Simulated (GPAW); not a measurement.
Records of electronic-structure calculations.

## How TiO2 (Anatase) absorbs and reflects light

Symmetry: I4_1/amd, No. 141, tetragonal system. The conventional cell has a = 3.784 Å, b = 3.784 Å, c = 9.515 Å, α = 90.00°, β = 90.00°, γ = 90.00°. Ti has 6 O at 1.93 to 1.98 Å nearest. Nearest to O lie 3 Ti at 1.93 to 1.98 Å. Farther neighbours and most contacts between anions are not listed.

```xyz
6
Lattice="-1.8921 1.8921 4.7573 1.8921 -1.8921 4.7573 1.8921 1.8921 -4.7573" Properties=species:S:1:pos:R:3 pbc="T T T"
Ti    0.0000    1.8921    2.3786
Ti    0.0000    0.0000    0.0000
O     0.0000    0.0000    7.5346
O     0.0000    1.8921    0.3987
O     0.0000    1.8921    4.3586
O     0.0000    0.0000    1.9800
```

* method: DFT, PBE, plane-wave PAW (GPAW data sets), scalar-relativistic, RPA, optical limit
* program: GPAW 26.7.0
* settings: response mesh 11×11×11, line width 0.15 eV, scissors 0.4 eV, local field cutoff 50 eV, cutoff 500 eV, RPA kernel
* cost: 1 run, 2.1 min in all on 1 thread of Arm Neoverse V1, shared host (the runs of this entry)
* notes: In this version of GPAW the matrix elements of the optical limit are incomplete, which can lower ε − 1 by up to a tenth where first-row anions or d states rule, and shift it by more in d metals. Excitons and phonon-assisted transitions are missing. Distinct maxima of Im ε, read by a parabola through the highest points, lie at 4.61 eV (7.8), 5.31 eV (7.8) and 7.72 eV (6.0) for E ∥ x.
* electronic dielectric constant ε∞, mean over x, y and z (by symmetry where fewer were run) (RPA): 5.59
* main peak of Im epsilon, first axis: 5.31 eV

At this level (PBE, RPA) TiO2 has a mean ε∞ = 5.59 and n = 2.41 at 1550 nm (E ∥ x), and Im ε peaks at 5.3 eV (E ∥ x). Local fields change the static value along x from 5.85 to 5.72 (-2 %).

[Machine, clock and banner lines and Python warnings are left out of the logs.]

[Logs are printed without paths, hosts, clocks, repeated set-up lines and the standing remarks that a program may print on its own settings, such as how far it seeks lower states.]

[Hosts, paths, dates, database ids (printed as entryN), source tags and the programs' standing remarks are cut or masked in the printed files.]
